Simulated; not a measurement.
# MnSe in F-43m, not its usual structure: which magnetic order is lowest

Aim: find out whether MnSe in F-43m, not its usual structure carries moments, and which collinear order costs least.

Main program and level: unnamed code; PBEsol with U = 4 eV on Mn d; plane-wave spin-polarised DFT, collinear, default PAW files, self-consistent single point.

The database entry behind the starting cell is an old determination (1938), so it need not match the best structure at ambient conditions.

### 1. The structure

The structure is cubic, space group F-43m (No. 216). The conventional cell has a = 5.820 Å, b = 5.820 Å, c = 5.820 Å, α = 90.00°, β = 90.00°, γ = 90.00°. Mn has 4 Se at 2.52 Å nearest. Se has 4 Mn at 2.52 Å nearest. Farther neighbours and most contacts between anions are not listed.

### 2. Run 1 (ferro +)

The first start has every moment pointing the same way.

input.yaml

```yaml
crystal:
  lattice:
    - [0.0, 2.91, 2.91]
    - [2.91, 0.0, 2.91]
    - [2.91, 2.91, 0.0]
  atoms:
    - { symbol: Mn, position: [0.0, 0.0, 0.0], spin: 4.5 }
    - { symbol: Se, position: [0.25, 0.25, 0.25] }
magnetization:
  spin_polarized: true
kpoints:
  mp_grid: { grid: [8, 8, 8] }
hamiltonian:
  xc: pbesol
  hubbard:
    sites: [{ species: Mn, l: d, u_eff: 4.0 }]
    projectors: ortho-atomic
scf:
  occupations: { method: fermi_dirac, width: 0.05 }
checkpoint:
  write: ground.run
  compress: false
  write_wavefunctions: false
  write_every: 100000
```

On the command line:

```bash
$ dft run input.yaml --threads 4 --pin off --max-ram 8192MiB --backend cpu --events-out ev --progress --plain --runs-dir out
```

Numbers of over 12 decimals in the logs are rounded to 6 here.

The program printed:

```text
Engine: dft, x86_64-unknown-linux-gnu
Pseudopotentials: kind: paw
Pseudopotential: Mn, paw, valence charge 15, recommended cutoff 420 eV (normal), Mn.paw
Pseudopotential: Se, paw, valence charge 16, recommended cutoff 420 eV (normal), Se.paw
Functional definition: PBEsol
  exchange = pbesol_x
  correlation = pbesol_c
Crystal: 2 atoms, lattice volume = 49.284 Å³
Basis set: ecut = 420 eV, 941 PW (Γ)
Bands: 22, of which v1, the nominal top of the filled ones, is band 16 counted from 1 (15 counted from 0)
Symmetry: 24 space group operations
Space group: F-43m (ITA 216), of the structure as read, at distance tolerance 3.7e-5 Å
Magnetic group: BNS 216.74 (UNI 1576), of the structure as read, at distance tolerance 3.7e-5 Å
k-points: 29 of 512 (time reversal used)
Non-local potential: Mn, projectors of the file, l = 0: 3, l = 1: 2, l = 2: 3, l = 3: 1
Non-local potential: Se, projectors of the file, l = 0: 2, l = 1: 2, l = 2: 3, l = 3: 1
PAW form: soft (Blöchl's): semilocal exchange-correlation on the pseudo side does not see the compensation charge
PAW frozen core: Mn, regenerated for the run's functional, and the local potential with it (the file was generated under x = pbe(κ = 0.804, μ = 0.219515), c = pbe(β = 0.066725))
PAW frozen core: Se, regenerated for the run's functional, and the local potential with it (the file was generated under x = pbe(κ = 0.804, μ = 0.219515), c = pbe(β = 0.066725))
PAW one-centre angular grid: Mn, 590 points (default); XC on 64 Gauss nodes
PAW one-centre angular grid: Se, 590 points (default); XC on 64 Gauss nodes
Initial density: superposition of atomic densities (chi_scale 0.1, normalization cell, long waves kept (reshape's long-wave potential 0.00 eV rms))
Starting moments: Σ|m| = 4.5 μB on 1 of 2 sites
Initial wavefunctions: pseudopotential atomic-orbital guess
Functional: x = pbesol(κ = 0.804, μ = 0.123457), c = pbesol(β = 0.046)
SCF iter   1: F=—  HF=-9293.897481 eV  |F-HF|=—  |Δ(HF+E_count)|=         —  Δρ=7.29e-2 (↑6.62e-2 ↓7.29e-2)  dr2=1.01e1  dr2_m=4.62e-2  M=4.623 μB ∫|m|=4.629 μB  β_m=1.00  ethr=3.10e-3  ⟨swp⟩=5.4  Hψ=5271  notcnv=0
preconditioner: auto → Kerker (q_TF=auto, 2.525 Å⁻¹)  [metal: Δε(μ)=0.037 eV  Ē_g=10.145 eV  σ=0.050 eV  W_gap=0.19  n_scr=14 (ndim 8)  ℏωp=19.1 eV  f_vac=0.034  D(μ)=3.14/eV (n_scr^D=26)]
spin=Collinear: Kerker preconditioning applied to the charge; magnetization (m = ρ↑ − ρ↓) channel mixes plain (no charge-response kernel on spin).
SCF iter   2: F=—  HF=-9292.761570 eV  |F-HF|=—  |Δ(HF+E_count)|=    1.14e0  Δρ=4.36e-2 (↑4.36e-2 ↓1.93e-2)  dr2=9.66e-1  dr2_m=3.41e-1  M=4.999 μB ∫|m|=5.004 μB  β_m=1.00  ethr=3.10e-3  ⟨swp⟩=3.0  Hψ=3202  notcnv=0  defer=33
preconditioner: auto → none  [insulator: Δε(μ)=0.369 eV  Ē_g=10.122 eV  σ=0.050 eV  W_gap=0.93  n_scr=14 (ndim 8)  ℏωp=19.1 eV  f_vac=0.033  D(μ)=0.02/eV (n_scr^D=0)  ε∞_Penn≈4.5]
SCF iter   3: F=—  HF=-9292.459628 eV  |F-HF|=—  |Δ(HF+E_count)|=   3.02e-1  Δρ=1.21e-2 (↑1.21e-2 ↓8.37e-3)  dr2=1.88e-1  dr2_m=8.60e-3  M=5.000 μB ∫|m|=5.002 μB  β_m=1.00  ethr=3.10e-3  ⟨swp⟩=2.1  Hψ=1839  notcnv=0  defer=35
SCF iter   4: F=—  HF=-9292.467804 eV  |F-HF|=—  |Δ(HF+E_count)|=   8.18e-3  Δρ=4.72e-3 (↑4.21e-3 ↓4.72e-3)  dr2=2.74e-2  dr2_m=1.42e-3  M=5.000 μB ∫|m|=5.000 μB  β_m=0.30  ethr=6.07e-4  ⟨swp⟩=2.7  Hψ=2172  notcnv=0  defer=35
Mixer restart at iter 4: flushing history
spin-set hold released at iteration 4 (site moments contracting): the magnetisation degrees of freedom join the quasi-Newton model from the next iteration; the mixer history was flushed
SCF iter   5: F=—  HF=-9292.502219 eV  |F-HF|=—  |Δ(HF+E_count)|=   3.44e-2  Δρ=2.22e-3 (↑1.11e-3 ↓2.22e-3)  dr2=1.37e-3  dr2_m=8.45e-4  M=5.000 μB ∫|m|=5.000 μB  β_m=0.51  ethr=8.83e-5  ⟨swp⟩=2.5  Hψ=2200  notcnv=0  defer=35
SCF iter   6: F=—  HF=-9292.541556 eV  |F-HF|=—  |Δ(HF+E_count)|=   3.93e-2  Δρ=2.77e-3 (↑2.77e-3 ↓2.27e-3)  dr2=9.51e-3  dr2_m=3.11e-4  M=5.000 μB ∫|m|=5.000 μB  β_m=0.47  ethr=4.42e-6  ⟨swp⟩=2.1  Hψ=2490  notcnv=0  defer=35
SCF iter   7: F=—  HF=-9292.542017 eV  |F-HF|=—  |Δ(HF+E_count)|=   4.62e-4  Δρ=3.50e-4 (↑2.88e-4 ↓3.50e-4)  dr2=1.83e-5  dr2_m=3.92e-5  M=5.000 μB ∫|m|=5.000 μB  β_m=0.73  ethr=4.42e-6  ⟨swp⟩=2.0  Hψ=2453  notcnv=0  defer=35
SCF iter   8: F=—  HF=-9292.542060 eV  |F-HF|=—  |Δ(HF+E_count)|=   4.30e-5  Δρ=7.29e-5 (↑7.29e-5 ↓5.01e-5)  dr2=4.80e-6  dr2_m=9.70e-7  M=5.000 μB ∫|m|=5.000 μB  β_m=0.69  ethr=5.90e-8  ⟨swp⟩=2.0  Hψ=2038  notcnv=0  defer=35
SCF iter   9: F=—  HF=-9292.542058 eV  |F-HF|=—  |Δ(HF+E_count)|=   2.62e-6  Δρ=3.66e-5 (↑3.66e-5 ↓3.44e-5)  dr2=1.02e-6  dr2_m=3.43e-7  M=5.000 μB ∫|m|=5.000 μB  β_m=0.61  ethr=1.55e-8  ⟨swp⟩=2.0  Hψ=1995  notcnv=0  defer=35
SCF iter  10: F=—  HF=-9292.542057 eV  |F-HF|=—  |Δ(HF+E_count)|=   3.05e-7  Δρ=1.70e-5 (↑1.70e-5 ↓1.38e-5)  dr2=1.25e-7  dr2_m=7.39e-8  M=5.000 μB ∫|m|=5.000 μB  β_m=0.78  ethr=3.30e-9  ⟨swp⟩=2.1  Hψ=1848  notcnv=0  defer=35
SCF iter  11: F=-9292.542057 eV  HF=-9292.542057 eV  |F-HF|=1.10e-8  |Δ(HF+E_count)|=   4.59e-8  Δρ=4.40e-6 (↑4.20e-6 ↓4.40e-6)  dr2=1.33e-8  dr2_m=5.34e-9  M=5.000 μB ∫|m|=5.000 μB  ethr=3.23e-10  ⟨swp⟩=3.0  Hψ=2881  notcnv=0
SCF 1 converged in 11 iterations: F = -9292.542057 eV  dr2 = 1.33e-8
  greatest PAW one-centre occupation: 1.003 electrons in one spin orbital (limit 2), on the Mn atom at site 0 (counted from 0), in its partial waves of l = 1
SCF converged after 11 iterations
Magnetization: 5.0000 μB (18.0000 up, 13.0000 down)
Absolute magnetization: 5.0000 μB (∫|ρ↑−ρ↓|, with the PAW one-centre terms)
Spin contamination: 0.0163 ħ² per cell (⟨S²⟩ above its minimum at these occupations)
Per-site moments (μB) at R_I (Å): [(4.413062, 1.039555), (0.024326, 1.039555)]
Free energy (F): -9292.542057 eV
Harris-Foulkes:  -9292.542057 eV  (|F-HF|=1.10e-8)
Internal energy: -9292.542054 eV  (E = F + TS)
E sigma→0 (E₀):  -9292.542056 eV
Entropy (-TS):   -0.000003 eV (-0.002 meV/atom)
Fermi energy:    8.408253 eV
--- Per-component energies (eV) ---
  E_band       = -747.754226
  E_kinetic    = 416.625707
  E_local      = -5130.775756  (includes V_loc(G=0)·N_el)
  E_nonlocal   = -339.910664
  E_hartree    = 2320.750907
  E_xc         = -213.364812
  E_vxc        = -239.398507  (∫ρ·V_xc dr)
  E_hubbard    = 0.573441  (on-site DFT+U / exact-exchange correction)
  E_vhub       = -9.370751  (the Hubbard potential's part of the band-sum identity)
  E_paw        = -3143.266805  (= ΣΔE_a)
  E_vpaw       = -86.417567  (= ΣTr[D̂ρ^β])
  E_aug_tail   = -0.000642  (compensation charges beyond the density's cutoff)
  E_ewald      = -3204.351529
  E_core_change = 1.178101  (= ΣΔE_core)
  E_smearing   = -0.000003  (= −TS)
  E_closure    = -0.000000  (closes the sum)
  Σ components = -9292.542057   (vs F -9292.542057, Δ=0.00e0)
Occupation matrices written to <dir>
```

Run time: 3.1 s. Hardware: 4 threads of Intel Xeon at 2.70GHz, shared host; peak memory 0.41 GiB; 8 s of CPU time.

Reading the cycles: dr2 is the Hartree energy of the density residual (eV), the measure of convergence; HF is the Harris–Foulkes estimate of the energy, which meets the free energy F at convergence.

Site moment by atom:

| atom | site moment (μB) |
| --- | --- |
| Mn1 | 4.41 |
| Se2 | 0.02 |

The run ends ferromagnetic, with moments up to 4.41 μB.

### 3. Run 2 (antiferro q=(0,1/2,1/2) +−)

Wavevectors q are in fractions of the reciprocal vectors of the first cell as typed.

Opposed moments come next; the k mesh has the same density, so that energies compare.

To compare like with like, the orbital state of the lowest run so far is carried over.

The cell is doubled to 4 atoms to hold this order.

input.yaml

```yaml
crystal:
  lattice:
    - [0.0, 2.91, 2.91]
    - [5.82, 0.0, 5.82]
    - [5.82, 2.91, 2.91]
  atoms:
    - { symbol: Mn, position: [0.0, 0.0, 0.0], spin: 4.5 }
    - { symbol: Mn, position: [0.0, 0.5, 0.0], spin: -4.5 }
    - { symbol: Se, position: [0.25, 0.0, 0.25] }
    - { symbol: Se, position: [0.25, 0.5, 0.25] }
magnetization:
  spin_polarized: true
kpoints:
  mp_grid: { grid: [8, 4, 8] }
hamiltonian:
  xc: pbesol
  hubbard:
    occupation_matrices:
      a0_more:
        matrix:
          - [0.9969, 0.0, 0.0, 0.0, 0.0]
          - [0.0, 0.9942, 0.0, 0.0, 0.0]
          - [0.0, 0.0, 0.9942, 0.0, 0.0]
          - [0.0, 0.0, 0.0, 0.9969, 0.0]
          - [0.0, 0.0, 0.0, 0.0, 0.9942]
      a0_less:
        matrix:
          - [0.025, 0.0, 0.0, 0.0, 0.0]
          - [0.0, 0.0775, 0.0, 0.0, 0.0]
          - [0.0, 0.0, 0.0775, 0.0, 0.0]
          - [0.0, 0.0, 0.0, 0.025, 0.0]
          - [0.0, 0.0, 0.0, 0.0, 0.0775]
    sites:
      - { site: 0, l: d, u_eff: 4.0, starting_ns: [{ spin: up, occupation_matrix: a0_more }, { spin: down, occupation_matrix: a0_less }] }
      - { site: 1, l: d, u_eff: 4.0, starting_ns: [{ spin: up, occupation_matrix: a0_less }, { spin: down, occupation_matrix: a0_more }] }
    projectors: ortho-atomic
scf:
  occupations: { method: fermi_dirac, width: 0.05 }
  lower_state_search: "off"
checkpoint:
  write: ground.run
  compress: false
  write_wavefunctions: false
  write_every: 100000
```

The program printed:

```text
basis.fft_grid_basis auto: the FFT boxes are laid along the combinations [[1, 0, 0], [0, 1, -1], [-1, 0, 1]] of the cell's own vectors, 4.115, 4.115 and 5.820 Å long. The dense box has 30×30×40 points. Along the cell's own vectors, as sized, it would have 30×60×48, 2.40 times as many. basis.fft_grid_basis: typed keeps the cell's own vectors: state it where this run's energies or levels are differenced outside the engine with another run's, or held beside a run that keeps those vectors.
[...]
Crystal: 4 atoms, lattice volume = 98.569 Å³
Basis set: ecut = 420 eV, 1923 PW (Γ), FFT grids on a1, a2−a3, −a1+a3
Bands: 43, of which v1, the nominal top of the filled ones, is band 31 counted from 1 (30 counted from 0)
Symmetry: 8 space group operations
[...]
k-points: 39 of 256 (time reversal used)
[...]
Starting moments: Σ|m| = 9 μB on 2 of 4 sites
Starting magnetic order: antiferromagnet; a translation exchanges its spin sublattices: spin-degenerate at every k-point
[...]
SCF iter   1: F=—  HF=-18588.554755 eV  |F-HF|=—  |Δ(HF+E_count)|=         —  Δρ=7.61e-2 (↑7.61e-2 ↓7.61e-2)  dr2=2.40e1  dr2_m=1.81e-1  M=0.000 μB ∫|m|=8.224 μB  β_m=0.30  ethr=3.10e-3  ⟨swp⟩=5.7  Hψ=6102  notcnv=0  defer=5
[...]
spin=Collinear: Resta preconditioning applied to the charge; magnetization (m = ρ↑ − ρ↓) channel mixes plain (no charge-response kernel on spin).
SCF iter   2: F=—  HF=-18584.967687 eV  |F-HF|=—  |Δ(HF+E_count)|=    3.59e0  Δρ=2.14e-2 (↑2.14e-2 ↓2.14e-2)  dr2=7.69e-1  dr2_m=2.34e-1  M=0.000 μB ∫|m|=9.395 μB  β_m=1.00  ethr=3.10e-3  ⟨swp⟩=3.5  Hψ=3959  notcnv=0  defer=101
[...]
SCF iter  11: F=-18585.237153 eV  HF=-18585.237153 eV  |F-HF|=2.39e-8  |Δ(HF+E_count)|=   3.98e-7  Δρ=3.19e-6 (↑3.19e-6 ↓3.19e-6)  dr2=2.35e-8  dr2_m=3.34e-9  M=0.000 μB ∫|m|=9.657 μB  ethr=1.61e-10  ⟨swp⟩=2.0  Hψ=4702  notcnv=0
SCF 1 converged in 11 iterations: F = -18585.237153 eV  dr2 = 2.35e-8
[...]
SCF converged after 11 iterations
Magnetization: 0.0000 μB (31.0000 up, 31.0000 down)
Absolute magnetization: 9.6599 μB (∫|ρ↑−ρ↓|, with the PAW one-centre terms)
[...]
Per-site moments (μB) at R_I (Å): [(4.338697, 1.039555), (-4.338697, 1.039555), (-7.822800246763428e-17, 1.039555), (-5.0535041115653176e-17, 1.039555)]
Free energy (F): -18585.237153 eV
[...]
Internal energy: -18585.237153 eV  (E = F + TS)
E sigma→0 (E₀):  -18585.237153 eV
Fermi energy:    8.085807 eV
[...]
--- Specified on-site occupations, and those of the state reported ---
  electrons in the specified blocks: 10.5178 specified, 10.6022 found
  site 0 (l=d) ↓: largest change of an orbital's occupation 0.0173; electrons 0.2825 specified, 0.3313 found; spectral distance 0.0240
  site 1 (l=d) ↑: largest change of an orbital's occupation 0.0173; electrons 0.2825 specified, 0.3313 found; spectral distance 0.0240
[...]
Occupation matrices written to <dir>
```

Run time: 4.8 s. Hardware: 4 threads; peak memory 0.57 GiB; 17 s of CPU time.

Site moment by atom:

| atom | site moment (μB) |
| --- | --- |
| Mn1 | 4.34 |
| Mn2 | -4.34 |
| Se3 | 0.00 |
| Se4 | 0.00 |

The run ends antiferromagnetic, with moments up to 4.34 μB, 38.3 meV an atom below the first run in free energy.

### 4. Run 3 (antiferro q=(0,0,1/2) +−)

A self-consistent run from these starting moments shows which magnetic state they lead to.

The shells start from the occupation matrices of the lowest run so far, in the hope that the orders share one orbital state.

This order needs a doubled cell of 4 atoms.

This run holds the same structure in another cell (b 8.231 → 4.115 Å, c 7.128 → 8.231 Å, α 30.0 → 60.0°, β 54.7 → 60.0°).

input.yaml

```yaml
crystal:
  lattice:
    - [0.0, 2.91, 2.91]
    - [2.91, 0.0, 2.91]
    - [5.82, 5.82, 0.0]
  atoms:
    - { symbol: Mn, position: [0.0, 0.0, 0.0], spin: 4.5 }
    - { symbol: Mn, position: [0.0, 0.0, 0.5], spin: -4.5 }
    - { symbol: Se, position: [0.25, 0.25, 0.125] }
    - { symbol: Se, position: [0.25, 0.25, 0.625] }
magnetization:
  spin_polarized: true
kpoints:
  mp_grid: { grid: [8, 8, 4] }
hamiltonian:
  xc: pbesol
  hubbard:
    occupation_matrices:
      a0_more:
        matrix:
          - [0.9966, 0.0, 0.0, 0.0, 0.0]
          - [0.0, 0.9926, 0.0, 0.0, 0.0]
          - [0.0, 0.0, 0.9914, 0.0, 0.0]
          - [0.0, 0.0, 0.0, 0.9966, 0.0]
          - [0.0, 0.0, 0.0, 0.0, 0.9926]
      a0_less:
        matrix:
          - [0.0313, 0.0, 0.0, 0.0014, 0.0]
          - [0.0, 0.0878, 0.0, 0.0, 0.0]
          - [0.0, 0.0, 0.0948, 0.0, 0.0]
          - [0.0014, 0.0, 0.0, 0.0297, 0.0]
          - [0.0, 0.0, 0.0, 0.0, 0.0878]
    sites:
      - { site: 0, l: d, u_eff: 4.0, starting_ns: [{ spin: up, occupation_matrix: a0_more }, { spin: down, occupation_matrix: a0_less }] }
      - { site: 1, l: d, u_eff: 4.0, starting_ns: [{ spin: up, occupation_matrix: a0_less }, { spin: down, occupation_matrix: a0_more }] }
    projectors: ortho-atomic
scf:
  occupations: { method: fermi_dirac, width: 0.05 }
  lower_state_search: "off"
checkpoint:
  write: ground.run
  compress: false
  write_wavefunctions: false
  write_every: 100000
```

The program printed:

```text
[...]
Free energy (F): -18585.201842 eV
[...]
Internal energy: -18585.201842 eV  (E = F + TS)
E sigma→0 (E₀):  -18585.201842 eV
Fermi energy:    8.315749 eV
[...]
--- Specified on-site occupations, and those of the state reported ---
  electrons in the specified blocks: 10.6024 specified, 10.5828 found
[...]
Occupation matrices written to <dir>
[key lines of the parts left out:]
SCF converged after 11 iterations
Magnetization: 0.0000 μB (31.0000 up, 31.0000 down)
```

It took 17 s on 4 threads; peak memory 1 GiB; 62 s of CPU time.

Site moment by atom:

| atom | site moment (μB) |
| --- | --- |
| Mn1 | 4.36 |
| Mn2 | -4.36 |
| Se3 | 0.01 |
| Se4 | -0.01 |

The run ends antiferromagnetic, with moments up to 4.36 μB, 29.4 meV an atom below the first run in free energy.

### 5. Order 4, typed as ferro +

The density is converged from the given moments; the state reached depends on that start.

The same order again, its shells started from the orbital state of the lowest run.

input.yaml: that of step 4 with these lines changed.

```diff
@@ -4,8 +4,6 @@
     - [2.91, 0.0, 2.91]
-    - [5.82, 5.82, 0.0]
+    - [2.91, 2.91, 0.0]
   atoms:
     - { symbol: Mn, position: [0.0, 0.0, 0.0], spin: 4.5 }
-    - { symbol: Mn, position: [0.0, 0.0, 0.5], spin: -4.5 }
-    - { symbol: Se, position: [0.25, 0.25, 0.125] }
-    - { symbol: Se, position: [0.25, 0.25, 0.625] }
+    - { symbol: Se, position: [0.25, 0.25, 0.25] }
 magnetization:
@@ -13,3 +11,3 @@
 kpoints:
-  mp_grid: { grid: [8, 8, 4] }
+  mp_grid: { grid: [8, 8, 8] }
 hamiltonian:
@@ -34,3 +32,2 @@
       - { site: 0, l: d, u_eff: 4.0, starting_ns: [{ spin: up, occupation_matrix: a0_more }, { spin: down, occupation_matrix: a0_less }] }
-      - { site: 1, l: d, u_eff: 4.0, starting_ns: [{ spin: up, occupation_matrix: a0_less }, { spin: down, occupation_matrix: a0_more }] }
     projectors: ortho-atomic
```

The program printed:

```text
[...]
Crystal: 2 atoms, lattice volume = 49.284 Å³
Basis set: ecut = 420 eV, 941 PW (Γ)
Bands: 22, of which v1, the nominal top of the filled ones, is band 16 counted from 1 (15 counted from 0)
Symmetry: 4 space group operations
k-points: 95 of 512 (time reversal used)
[...]
Starting moments: Σ|m| = 4.5 μB on 1 of 2 sites
[...]
Free energy (F): -9292.542057 eV
[...]
Internal energy: -9292.542054 eV  (E = F + TS)
E sigma→0 (E₀):  -9292.542056 eV
Entropy (-TS):   -0.000003 eV (-0.002 meV/atom)
Fermi energy:    8.408310 eV
[...]
--- Specified on-site occupations, and those of the state reported ---
  electrons in the specified blocks: 5.3012 specified, 5.2588 found
[...]
Occupation matrices written to <dir>
[key lines of the parts left out:]
SCF converged after 10 iterations
Magnetization: 5.0000 μB (18.0000 up, 13.0000 down)
```

Elapsed: 6.6 s, on 4 threads; peak memory 0.55 GiB; 23 s of CPU time.

The run ends ferromagnetic, with moments up to 4.41 μB.

It ends on the same state as the earlier run of this order.

### 6. Energies of the orders

Lowest of the starts tried; no proof of the ground state. Ranking, by row:

| typed order | final state | order kept | energy over the lowest (meV an atom) | energy (meV a magnetic atom) | largest moment (μB) | net moment (μB a cell) | atoms |
| --- | --- | --- | --- | --- | --- | --- | --- |
| antiferro q=(0,1/2,1/2) +- | antiferromagnetic | yes | 0 | 0 | 4.339 | 0 | 4 |
| antiferro q=(0,0,1/2) +- | antiferromagnetic | yes | 8.828 | 17.66 | 4.356 | 0 | 4 |
| ferro + | ferromagnetic | yes | 38.26 | 76.52 | 4.413 | 5 | 2 |

### 7. Against a Heisenberg model

Couplings from a run on the lowest state (constrained moments), for some of the shells:

| pair | distance (Å) | mean J (meV) | range within the shell (meV) |
| --- | --- | --- | --- |
| Mn–Mn | 4.12 | -4.32 | 0.19 |
| Mn–Mn | 5.82 | -0.0530 | 0.049 |
| Mn–Mn | 7.13 | 0.0348 | 0 |
| Mn–Mn | 8.23 | 0.00114 | 0.010 |
| Mn–Mn | 9.20 | -0.00251 | 0 |
| Mn–Mn | 10.08 | 0.00102 | 0 |

With E = −Σ J e·e over ordered pairs, summed pair by pair out to 10.89 Å, the orders cost (meV a magnetic atom):

| typed order | self-consistent | from the couplings |
| --- | --- | --- |
| antiferro q=(0,1/2,1/2) +- | 0.0 | 0.0 |
| antiferro q=(0,0,1/2) +- | 17.7 | 15.4 |
| ferro + | 76.5 | 67.1 |

### 8. Results

| Property | Result |
| --- | --- |
| lowest state found | antiferromagnetic (typed antiferro q=(0,1/2,1/2) +−) |
| largest site moment in that state | 4.34 μB |
| net moment a cell in that state | 0 μB |
| next state | antiferromagnetic, 17.7 meV a magnetic atom higher |

What this shows: Of the runs that finished, the antiferromagnetic state from the start «antiferro q=(0,1/2,1/2) +−» lies lowest, with moments up to 4.34 μB, 18 meV a magnetic atom below the next, another antiferromagnetic state. The moments on Mn change by no more than 2 % between the orders, so they keep their size. A coupling run on the lowest state with moments reads a negative rotation (-4.4 meV a cell at q = (-0.50, -0.50, 0.00) of its cell, a point of a coarse mesh), so another order, collinear or not, may lie lower; for orders in the ranking the self-consistent energies outweigh this reading. The couplings rank the orders as the self-consistent runs do; the largest miss is 9.38 meV, on an order at 76.5 meV.

**Limits.** Only the starts of this study were tried; further patterns, canted and longer-period orders are not in the ranking. The cell is a database entry; whether it is the phase that this substance takes at low temperature was not checked, so the results belong to this structure alone. The program's own search for lower states was off in the run that this rests on.

[Logs and program files are shortened in this print: banners, set-up blocks, solver, clock and traceback lines can be left out without a mark of their own.]

[Logs are printed without paths, hosts, clocks, repeated set-up lines and the standing remarks that a program may print on its own settings, such as how far it seeks lower states.]

[Hosts, paths, dates, database ids (printed as entryN), source tags and the programs' standing remarks are cut or masked in the printed files.]

[Where a cell is said to come from a database of computed structures, the database is the Materials Project.]
